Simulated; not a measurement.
## Optical spectrum of RbBr, level by level

Aim: to see which settings the spectrum of RbBr depends on, and what each costs. The cell comes from an older database entry, whose edges can differ from later determinations, mostly by under a per cent.

Calculated with an electronic-structure code; DFT, PBE, plane-wave PAW, default files, scalar-relativistic, independent-particle optical response without local fields.

The database entry behind the starting cell differs from later determinations by our own check (about 0.5 % short), so it need not match the best structure at ambient conditions.

### 1. Set-up

The structure is cubic, space group Fm-3m (No. 225). Conventional cell: a = 6.854 Å, b = 6.854 Å, c = 6.854 Å, α = 90.00°, β = 90.00°, γ = 90.00°. Nearest to Rb lie 6 Br at 3.43 Å. Nearest to Br lie 6 Rb at 3.43 Å. Farther neighbours and most contacts between anions are not listed.

### 2. Spectrum

The spectrum is a sum over vertical transitions between filled and empty bands at the fixed density, so many empty bands are needed.

File input.yaml:

```yaml
crystal:
  lattice:
    - [0.0, 3.427, 3.427]
    - [3.427, 0.0, 3.427]
    - [3.427, 3.427, 0.0]
  atoms:
    - { symbol: Rb, position: [0.0, 0.0, 0.0] }
    - { symbol: Br, position: [0.5, 0.5, 0.5] }
kpoints:
  mp_grid: { grid: [6, 6, 6] }
scf:
  occupations: { method: fixed }
hamiltonian:
  xc: pbe
  pseudopotentials: { kind: paw }
output:
  optics:
    e_range: [0, 20]
    de: 0.05
    sigma: 0.1
    nscf_kmesh: { grid: [8, 8, 8] }
    bands: auto
```

The run is started by

```sh
$ dft run input.yaml --threads 2 --pin off --max-ram 5120MiB --backend cpu --events-out ev --progress --plain --runs-dir out
```

Numbers of over 12 decimals in the logs are rounded to 6 here.

Output:

```text
[...]
Crystal: 2 atoms, lattice volume = 80.496 Å³
Basis set: ecut = 420 eV, 1591 PW (Γ)
Bands: 12, of which v1, the nominal top of the filled ones, is band 8 counted from 1 (7 counted from 0)
[...]
Space group: Fm-3m (ITA 225), of the structure as read, at distance tolerance 4.3e-5 Å
k-points: 16 of 216
[...]
preconditioner: auto → none  [insulator: Δε(μ)=4.357 eV  Ē_g=13.347 eV  n_scr=14 (ndim 8)  ℏωp=15.5 eV  f_vac=0.082  ε∞_Penn≈2.3]
[...]
SCF 1 converged in 7 iterations: F = -6054.053396 eV  dr2 = 6.75e-13
[...]
SCF converged after 7 iterations
Free energy (F): -6054.053396 eV
[...]
Fermi energy:    1.219748 eV
[...]
(head of the table of spectra)
# eps_inf(xx yy zz) = 2.818810 2.818810 2.818810
# eps_inf_bands = all
# eps_inf_summed_bands(xx yy zz) = 2.814084 2.814084 2.814084
# eps_inf_completed(xx yy zz) = 2.818810 2.818810 2.818810
# k_sum = mesh_cells
# eps2_relative_error = 0.0008
# eps_inf_relative_error = 0.0038
# f_sum_n_eff(xx yy zz) = 15.043698 15.043698 15.043698 of n_electrons = 16.000000
# f_sum_n_eff_momentum_only(xx yy zz) = 15.501228 15.501228 15.501228
# n_bands = 46
# n_bands_set_by = photon_energy
# valid_up_to_ev = 30.736535
# evaluated_top_ev = 60.100000
# all_electron_strengths = true
# band_completion = completed
# lanczos_steps = 6
# wanted_up_to_ev = 22.000000
# change_inside_cells = 0.0000 (estimated)
```

Wall time 14 s (2 threads of Arm Neoverse V2, shared host); peak memory 0.63 GiB.

Read-outs, printed or worked out from the files:

- electronic dielectric constant ε∞, mean over x, y and z (by symmetry where fewer were run): 2.819
- absorption onset, first axis (α over 10⁴ cm⁻¹, or the direct gap if that lies higher): 4.365 eV
- main peak of Im epsilon, first axis: 7.194 eV
- least direct gap on the mesh: 4.365 eV
- bands summed: 46
- spectra valid up to: 30.74 eV
- program's estimate of the k-sum error in Im epsilon: 0.08 %
- electrons in the f-sum: 15.04

The Im ε, any direction has structure finer than the step of the table below, so its rows give means over 0.5 eV, whole bins alone (the curve runs from 0 to 20 eV). Peaks (eV: height): 7.20: 5.18, 9.20: 4.92, 14.45: 2.67, 17.60: 2.73, 19.55: 2.55.

Table of Im ε, any direction by photon energy; means over each step:

photon energy (eV), Im ε, any direction and a bar:
```
      4.0       0.00 
      4.5       0.26 ##
      5.0       0.61 ####
      5.5       0.85 ######
      6.0       1.80 #############
      6.5       2.78 ###################
      7.0       4.14 #############################
      7.5       3.01 #####################
      8.0       1.72 ############
      8.5       2.23 ################
      9.0       4.28 ##############################
      9.5       3.88 ###########################
     10.0       2.58 ##################
     10.5       1.37 ##########
     11.0       0.79 ######
     11.5       0.90 ######
     12.0       0.88 ######
     12.5       0.97 #######
     13.0       0.60 ####
     13.5       0.42 ###
     14.0       1.38 ##########
     14.5       2.44 #################
     15.0       1.89 #############
     15.5       1.83 #############
     16.0       1.25 #########
     16.5       0.74 #####
     17.0       1.52 ###########
     17.5       2.48 #################
     18.0       2.08 ###############
     18.5       1.27 #########
     19.0       1.02 #######
     19.5       1.86 #############
```

### 3. Sum at the mesh points, 8×8×8

How good is the plain sum over mesh points?

input.yaml: that of step 2 with these lines changed.

```diff
@@ -21,2 +21,3 @@
     nscf_kmesh: { grid: [8, 8, 8] }
+    kdotp_interpolation: "off"
     bands: auto
```

Output:

```text
[...]
Crystal: 2 atoms, lattice volume = 80.496 Å³
Basis set: ecut = 420 eV, 1591 PW (Γ)
Bands: 12, of which v1, the nominal top of the filled ones, is band 8 counted from 1 (7 counted from 0)
[...]
k-points: 16 of 216
[...]
SCF 1 converged in 7 iterations: F = -6054.053396 eV  dr2 = 6.75e-13
[...]
SCF converged after 7 iterations
Free energy (F): -6054.053396 eV
[...]
Fermi energy:    1.219748 eV
[...]
(head of the table of spectra)
# eps_inf(xx yy zz) = 2.818625 2.818625 2.818625
# eps_inf_bands = all
# eps_inf_summed_bands(xx yy zz) = 2.813898 2.813898 2.813898
# eps_inf_completed(xx yy zz) = 2.818625 2.818625 2.818625
# k_sum = mesh_points (output.optics.kdotp_interpolation: off)
# eps_inf_relative_error = 0.0033
# f_sum_n_eff(xx yy zz) = 15.043528 15.043528 15.043528 of n_electrons = 16.000000
# f_sum_n_eff_momentum_only(xx yy zz) = 15.505400 15.505400 15.505400
# n_bands = 46
# n_bands_set_by = photon_energy
# valid_up_to_ev = 30.747364
# evaluated_top_ev = 59.800000
# all_electron_strengths = true
# band_completion = completed
# lanczos_steps = 6
# wanted_up_to_ev = 21.750000
```

Run time: 5.6 s. Hardware: 2 threads; peak memory 0.35 GiB.

Read-outs, printed or worked out from the files:

```
centre of weight of the strongest loss peak in the window : 10.88 eV
spectra valid up to                                       : 30.75 eV
```

The sum runs over mesh points 0.20 Å⁻¹ apart with no interpolation, so peaks are partly noise of the mesh and static values carry its error.

The Im ε has structure finer than the step of the table below, so its rows give means over 1 eV, whole bins alone (the curve runs from 0 to 20 eV). Peaks (eV: height): base run 7.2: 5.18, 9.2: 4.92, 14.4: 2.67, 17.6: 2.73, 19.6: 2.55; sum at the mesh points, 8×8×8 6.3: 4.34, 7.2: 5.25, 8.7: 4.68, 9.2: 6.66, 9.9: 3.68, 17.5: 3.75, 19.5: 3.21.

The runs together. Table of Im ε by photon energy; means over each step:

| photon energy (eV) | base run | sum at the mesh points, 8×8×8 |
| --- | --- | --- |
| 3 | 0 | 0 |
| 4 | 0.0300 | 0.0341 |
| 5 | 0.602 | 0.538 |
| 6 | 1.77 | 1.87 |
| 7 | 3.69 | 3.72 |
| 8 | 1.91 | 1.82 |
| 9 | 3.90 | 3.98 |
| 10 | 2.56 | 2.52 |
| 11 | 0.898 | 0.866 |
| 12 | 0.925 | 0.975 |
| 13 | 0.644 | 0.633 |
| 14 | 1.42 | 1.38 |
| 15 | 2.04 | 2.03 |
| 16 | 1.22 | 1.21 |
| 17 | 1.53 | 1.55 |
| 18 | 2.07 | 2.05 |
| 19 | 1.18 | 1.27 |

ε∞ stays at 2.82 and the least direct gap stays at 4.36 eV, in 39 % of the base run's time.

### 4. Spin-orbit coupling

Spin-orbit coupling splits p, d and f bands, most on heavy atoms, and doubles the states to solve for.

This step: DFT, PBE, plane-wave PAW, default files, with spin-orbit coupling, independent-particle optical response without local fields.

input.yaml, the sections that differ from step 3:

```yaml
hamiltonian:
  xc: pbe
  pseudopotentials: { kind: paw_fr }
magnetization:
  noncollinear: true
  spin_orbit: true
output:
  optics:
    e_range: [0, 15]
    de: 0.05
    sigma: 0.1
    nscf_kmesh: { grid: [8, 8, 8] }
    bands: { spectra_wanted_up_to: 15 }
# crystal, kpoints, scf: as in step 3
```

Output:

```text
[...]
Crystal: 2 atoms, lattice volume = 80.496 Å³
Basis set: ecut = 420 eV, 1591 PW (Γ)
Bands: 24, of which v1, the nominal top of the filled ones, is band 16 counted from 1 (15 counted from 0)
[...]
k-points: 16 of 216
[...]
SCF 1 converged in 8 iterations: F = -6054.924922 eV  dr2 = 7.49e-12
[...]
SCF converged after 8 iterations
Magnetization: |M| = 0.0000 μB,  M = (+0.0000, +0.0000, +0.0000) μB
[...]
Free energy (F): -6054.924922 eV
[...]
Fermi energy:    1.380637 eV
[...]
(head of the table of spectra)
# eps_inf(xx yy zz) = 2.822253 2.822253 2.822253
# eps_inf_bands = all
# eps_inf_summed_bands(xx yy zz) = 2.806732 2.806732 2.806732
# eps_inf_completed(xx yy zz) = 2.822253 2.822253 2.822253
# k_sum = mesh_cells
# eps2_relative_error = 0.0007
# eps_inf_relative_error = 0.0041
# f_sum_n_eff(xx yy zz) = 14.409735 14.409735 14.409735 of n_electrons = 16.000000
# f_sum_n_eff_momentum_only(xx yy zz) = 14.759686 14.759686 14.759686
# n_bands = 63
# n_bands_set_by = photon_energy
# valid_up_to_ev = 22.695238
# evaluated_top_ev = 50.800000
# all_electron_strengths = true
# band_completion = completed
# lanczos_steps = 6
# wanted_up_to_ev = 15.000000
# change_inside_cells = 0.0001 (estimated)
```

Wall time 1.7 min (2 threads); peak memory 1.1 GiB; 3.5 min of CPU time.

Read-outs, printed or worked out from the files:

```
electronic dielectric constant ε∞, mean over x, y and z (by symmetry where fewer were run) : 2.822
absorption onset, first axis (α over 10⁴ cm⁻¹, or the direct gap if that lies higher)      : 4.231 eV
main peak of Im epsilon, first axis                                                        : 7.077 eV
centre of weight of the strongest loss peak in the window                                  : 10.94 eV
least direct gap on the mesh                                                               : 4.204 eV
bands summed                                                                               : 63
spectra valid up to                                                                        : 22.70 eV
program's estimate of the k-sum error in Im epsilon                                        : 0.07 %
electrons in the f-sum                                                                     : 14.41
```

The runs together. Table of Im ε by photon energy; read off at these points:

| photon energy (eV) | base run | spin-orbit coupling |
| --- | --- | --- |
| 4.0 | 0 | 1.4e-4 |
| 5.0 | 0.618 | 0.613 |
| 6.0 | 1.85 | 1.85 |
| 7.0 | 4.00 | 4.38 |
| 7.2 | 5.18 | 4.12 |
| 8.0 | 1.61 | 1.63 |
| 9.0 | 4.08 | 4.31 |
| 9.2 | 4.92 | 4.36 |
| 10.0 | 2.57 | 2.62 |
| 11.0 | 0.761 | 0.786 |
| 12.0 | 0.837 | 0.866 |
| 13.0 | 0.570 | 0.618 |
| 14.0 | 1.34 | 1.53 |
| 14.4 | 2.61 | 2.40 |
| 15.0 | 1.82 | 1.96 |
| 16.0 | 1.37 | - |
| 17.0 | 1.57 | - |
| 17.6 | 2.73 | - |
| 18.0 | 2.10 | - |
| 19.0 | 0.984 | - |
| 19.6 | 2.40 | - |
| 20.0 | 0.858 | - |

ε∞ stays at 2.82, the least direct gap goes from 4.36 to 4.20 eV, the onset goes from 4.36 to 4.23 eV and the main peak goes from 7.19 to 7.08 eV, at 7.2 times the base run's time.

### 5. Bands for a narrow window

Against step 2, at the same geometry, the band count changes.

How many empty bands does the window need?

This step: DFT, PBE, plane-wave PAW, default files, scalar-relativistic, independent-particle optical response without local fields.

input.yaml, the sections that differ from step 4:

```yaml
hamiltonian:
  xc: pbe
  pseudopotentials: { kind: paw }
output:
  optics:
    e_range: [0, 20]
    de: 0.05
    sigma: 0.1
    nscf_kmesh: { grid: [8, 8, 8] }
    bands: { spectra_wanted_up_to: 10 }
# crystal, kpoints, scf: as in step 4
# magnetization: removed
```

Output:

```text
[...]
Crystal: 2 atoms, lattice volume = 80.496 Å³
Basis set: ecut = 420 eV, 1591 PW (Γ)
Bands: 12, of which v1, the nominal top of the filled ones, is band 8 counted from 1 (7 counted from 0)
[...]
k-points: 16 of 216
[...]
SCF 1 converged in 7 iterations: F = -6054.053396 eV  dr2 = 6.75e-13
[...]
SCF converged after 7 iterations
Free energy (F): -6054.053396 eV
[...]
Fermi energy:    1.219748 eV
[...]
(head of the table of spectra)
# eps_inf(xx yy zz) = 2.819166 2.819166 2.819166
# eps_inf_bands = all
# eps_inf_summed_bands(xx yy zz) = 2.770621 2.770621 2.770621
# eps_inf_completed(xx yy zz) = 2.819166 2.819166 2.819166
# k_sum = mesh_cells
# eps2_relative_error = 0.0010
# eps_inf_relative_error = 0.0048
# f_sum_n_eff(xx yy zz) = 13.278594 13.278594 13.278594 of n_electrons = 16.000000
# f_sum_n_eff_momentum_only(xx yy zz) = 13.521868 13.521868 13.521868
# n_bands = 23
# n_bands_set_by = photon_energy
# valid_up_to_ev = 16.386061
# evaluated_top_ev = 44.300000
# all_electron_strengths = true
# band_completion = completed
# lanczos_steps = 7
# wanted_up_to_ev = 10.000000
# change_inside_cells = 0.0002 (estimated)
```

It took 9.4 s on 2 threads; peak memory 0.51 GiB.

Read-outs, printed or worked out from the files:

```
electronic dielectric constant ε∞, mean over x, y and z (by symmetry where fewer were run) : 2.819
absorption onset, first axis (α over 10⁴ cm⁻¹, or the direct gap if that lies higher)      : 4.365 eV
main peak of Im epsilon, first axis                                                        : 7.194 eV
least direct gap on the mesh                                                               : 4.365 eV
bands summed                                                                               : 23
spectra valid up to                                                                        : 16.39 eV
program's estimate of the k-sum error in Im epsilon                                        : 0.1 %
electrons in the f-sum                                                                     : 13.28
```

The runs together. Im ε against photon energy; read off at these points:

| photon energy (eV) | base run | bands for a narrow window |
| --- | --- | --- |
| 4.00 | 0 | 0 |
| 4.50 | 0.283 | 0.283 |
| 5.00 | 0.618 | 0.618 |
| 5.50 | 0.840 | 0.840 |
| 6.00 | 1.85 | 1.85 |
| 6.50 | 2.78 | 2.78 |
| 7.00 | 4.00 | 4.00 |
| 7.20 | 5.18 | 5.18 |
| 7.50 | 2.56 | 2.56 |
| 8.00 | 1.61 | 1.61 |
| 8.50 | 2.01 | 2.01 |
| 9.00 | 4.08 | 4.08 |
| 9.20 | 4.92 | 4.92 |
| 9.50 | 3.87 | 3.87 |
| 10.00 | 2.57 | 2.57 |
| 10.50 | 1.38 | - |
| 11.00 | 0.761 | - |
| 11.50 | 0.897 | - |
| 12.00 | 0.837 | - |
| 12.50 | 1.06 | - |
| 13.00 | 0.570 | - |
| 13.50 | 0.377 | - |
| 14.00 | 1.34 | - |
| 14.50 | 2.63 | - |
| 15.00 | 1.82 | - |
| 15.50 | 2.00 | - |
| 16.00 | 1.37 | - |
| 16.50 | 0.642 | - |
| 17.00 | 1.57 | - |
| 17.50 | 2.62 | - |
| 17.60 | 2.73 | - |
| 18.00 | 2.10 | - |
| 18.50 | 1.18 | - |
| 19.00 | 0.984 | - |
| 19.50 | 2.40 | - |
| 20.00 | 0.858 | - |

ε∞ stays at 2.82, the least direct gap stays at 4.36 eV, the onset stays at 4.36 eV and the main peak stays at 7.19 eV, in 65 % of the base run's time. ε∞ holds because the program estimates the missing bands; the summed bands alone give 2.77 against 2.81.

### 6. Static response, LDA

Perturbation theory gives the static response with local fields and the functional's kernel, and it needs no empty bands.

This step: DFT, LDA, plane-wave PAW, default files, scalar-relativistic, static field response by perturbation theory with local fields.

input.yaml, the sections that differ from step 5:

```yaml
hamiltonian:
  xc: lda
  pseudopotentials: { kind: paw }
dielectric: {}
# crystal, kpoints, scf: as in step 5
# output: removed
```

Output:

```text
[...]
Crystal: 2 atoms, lattice volume = 80.496 Å³
Basis set: ecut = 420 eV, 1591 PW (Γ), exchange–correlation on 72×72×72 points (8 copies of the dense FFT grid, shifted against one another)
Bands: 12, of which v1, the nominal top of the filled ones, is band 8 counted from 1 (7 counted from 0)
[...]
k-points: 30 of 216 (irreducible under 8 space group operations, time reversal used)
[...]
SCF 1 converged in 7 iterations: F = -5868.100143 eV  dr2 = 1.27e-11
[...]
DFPT response loops at Γ: preconditioner auto → none (the input reference at scf.mixing.eps_inf says where Resta's filter doesn't serve); β = 0.50; Broyden in place of MSR1
[...]
Bands: 9, of which v1, the nominal top of the filled ones, is band 8 counted from 1 (7 counted from 0)
k-points: 28 of 216 (irreducible under 12 space group operations)
[...]
SCF 1 converged in 2 iterations: F = -5868.099523 eV  dr2 = 3.13e-8
[...]
SCF converged after 7 iterations
Free energy (F): -5868.100143 eV
[...]
Fermi energy:    0.927658 eV
[...]
ε∞ (high-frequency dielectric tensor):
[...]
solved inside a basis spanned on kpoints, on 6×6×6 k-points, its susceptibility summed on 10×10×10: ε∞ is read to err by 5.3e-3, Z* by 1.0e-2 e (field_mesh: kpoints solves on kpoints); Z* is corrected for what the basis lacks
```

Run time: 12 s. Hardware: 2 threads; peak memory 0.41 GiB.

This step gave:

```
electronic dielectric constant ε∞, mean over x, y and z (by symmetry where fewer were run) : 2.618
```

ε∞ with local fields:

```
2.62 0.00 0.00
0.00 2.62 0.00
0.00 0.00 2.62
```

Diagonal elements. Born, by row:

| atom | Z*xx (e) | Z*yy (e) | Z*zz (e) |
| --- | --- | --- | --- |
| Rb1 | 1.152 | 1.152 | 1.152 |
| Br2 | -1.152 | -1.152 | -1.152 |

The ε∞ with local fields is isotropic, 2.62.

### 7. Another setting tried

In this try the input is made faulty on purpose, to show what that does.

This step: DFT, PBE, plane-wave PAW, default files, scalar-relativistic, independent-particle optical response without local fields.

input.yaml, the sections that differ from step 6:

```yaml
scf:
  occupations: { method: fixed }
  max_iter: 60
hamiltonian:
  xc: pbe
  pseudopotentials: { kind: paw }
output:
  optics:
    e_range: [0, 20]
    de: 0.05
    sigma: 0.1
    nscf_kmesh: { grid: [8, 8, 8] }
    bands: auto
    scheme: lorentzian
# crystal, kpoints: as in step 6
# dielectric: removed
```

Output:

```text
Error: YAML parse error: error: line 24 column 5: unknown variant `lorentzian`, expected one of fermi_dirac, gaussian, methfessel_paxton
  --> <input>:24:5
   |
22 |     nscf_kmesh: { grid: [8, 8, 8] }
23 |     bands: auto
24 |     scheme: lorentzian
   |     ^ unknown variant `lorentzian`, expected one of fermi_dirac, gaussian, methfessel_paxton
```

The job ended after 0.01 s (2 threads; peak memory 0.09 GiB).

The run ended with an error.

The program's message: “Error: YAML parse error: error: line 24 column 5: unknown variant `lorentzian`, expected one of fermi_dirac, gaussian, methfessel_paxton”

The change that led to it: output.optics.scheme = "lorentzian".

The cure is to go back to the base run's input.

### 8. The ladder

Missteps, static runs and runs along another axis are left out of this table.

Times are for 2 threads of Arm Neoverse V2, shared host. Results by setting:

| no. | run | least direct gap on the mesh (eV) | electronic dielectric constant ε∞, mean over x, y and z (by symmetry where fewer were run) | time | memory (GiB) |
| --- | --- | --- | --- | --- | --- |
| 1 | spectrum | 4.365 | 2.819 | 14 s | 0.63 |
| 2 | sum at the mesh points, 8×8×8 (k not converged) | 4.365 | 2.819 | 5.6 s | 0.35 |
| 3 | spin-orbit coupling | 4.204 | 2.822 | 1.7 min | 1.1 |
| 4 | bands for a narrow window | 4.365 | 2.819 | 9.4 s | 0.51 |

### 9. What came out

```
electronic dielectric constant ε∞, mean over x, y and z (by symmetry where fewer were run) (independent particles) : 2.82
absorption onset, first axis (α over 10⁴ cm⁻¹, or the direct gap if that lies higher)                              : 4.36 eV
main peak of Im epsilon, first axis                                                                                : 7.19 eV
electronic dielectric constant ε∞, mean over x, y and z (by symmetry where fewer were run) (static response, LDA)  : 2.62
```

ε∞ changes by under 1 % in “spin-orbit coupling”, “bands for a narrow window” and “sum at the mesh points, 8×8×8”. Absorption passes 10⁴ cm⁻¹ from the direct gap on, 4.36 eV, in the ultraviolet, so the visible is passed. Across the runs of step 8 the least direct gap on the mesh runs from 4.20 eV (spin-orbit coupling) to 4.36 eV (spectrum), while the wall time spans a factor of 19. In the base spectrum excitons and phonon-assisted transitions are missing, and so are local fields; PBE gaps are as a rule too small, which pulls the onset down and ε∞ up. In the base run ε includes the program's bounded estimate of what the bands above those summed add.

[Logs are printed without paths, hosts, clocks, repeated set-up lines and the standing remarks that a program may print on its own settings, such as how far it seeks lower states.]

[Hosts, paths, dates, database ids (printed as entryN), source tags and the programs' standing remarks are cut or masked in the printed files.]
